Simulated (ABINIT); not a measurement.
An input for ABINIT 10.8.3 (Mg2Si (Fm-3m)):

```
acell 3*1.0 Angstrom
rprim 
  -0.000000000000 3.175000000000 3.175000000000
  3.175000000000 -0.000000000000 3.175000000000
  3.175000000000 3.175000000000 -0.000000000000
ntypat 2
znucl 12 14
natom 3
typat 1 1 2
xred 
  0.250000000000 0.250000000000 0.250000000000
  0.750000000000 0.750000000000 0.750000000000
  0.000000000000 0.000000000000 0.000000000000
pp_dirpath "pseudos"
pseudos "Mg.upf, Si.upf"
ecut 38
ngkpt 4 4 4
nshiftk 1
shiftk 0 0 0
kptopt 1
chksymbreak 0
istwfk *1
occopt 1
irdwfk 1
optdriver 4
nband 157
gwcalctyp 0
ecutsigx 38
symsigma 1
nkptgw 2
kptgw 
  0.0000000000 0.0000000000 0.0000000000
  0.5000000000 0.5000000000 0.0000000000
bdgw 
  10 16
  11 14
ecuteps 6
irdscr 1
ppmodel 1
indata_prefix "in"
outdata_prefix "out"
tmpdata_prefix "tmp"
```

```sh
OMP_NUM_THREADS=1 mpirun -n 4 abinit run.abi > log
```

Estimate wall time and host memory on 4 MPI ranks of Intel Xeon 6975P-C (Granite Rapids), shared host.

It took 27 s; on shared hardware allow 14 s to 55 s. Peak host memory was 1.7 GiB.

[Paths, hosts, dates, memory and timing lines, banners, echoed tables and standing remarks are left out of the program output.]

[Logs are printed without paths, hosts, clocks, repeated set-up lines and the standing remarks that a program may print on its own settings, such as how far it seeks lower states.]

[Runs of the session that timed out or met a known fault of the program may be left out.]

[Hosts, paths, dates, database ids (printed as entryN), source tags and the programs' standing remarks are cut or masked in the printed files.]

[G0W0 gaps are taken among the corrected bands and points alone; a level outside them can change the order at an edge.]

[Where the unnamed code stands beside ABINIT at settings called matched, ABINIT's density can come from a denser mesh and the files from another edition; pairs whose starting gaps differed by over 0.03 eV were left out, so agreement reads better than it is.]
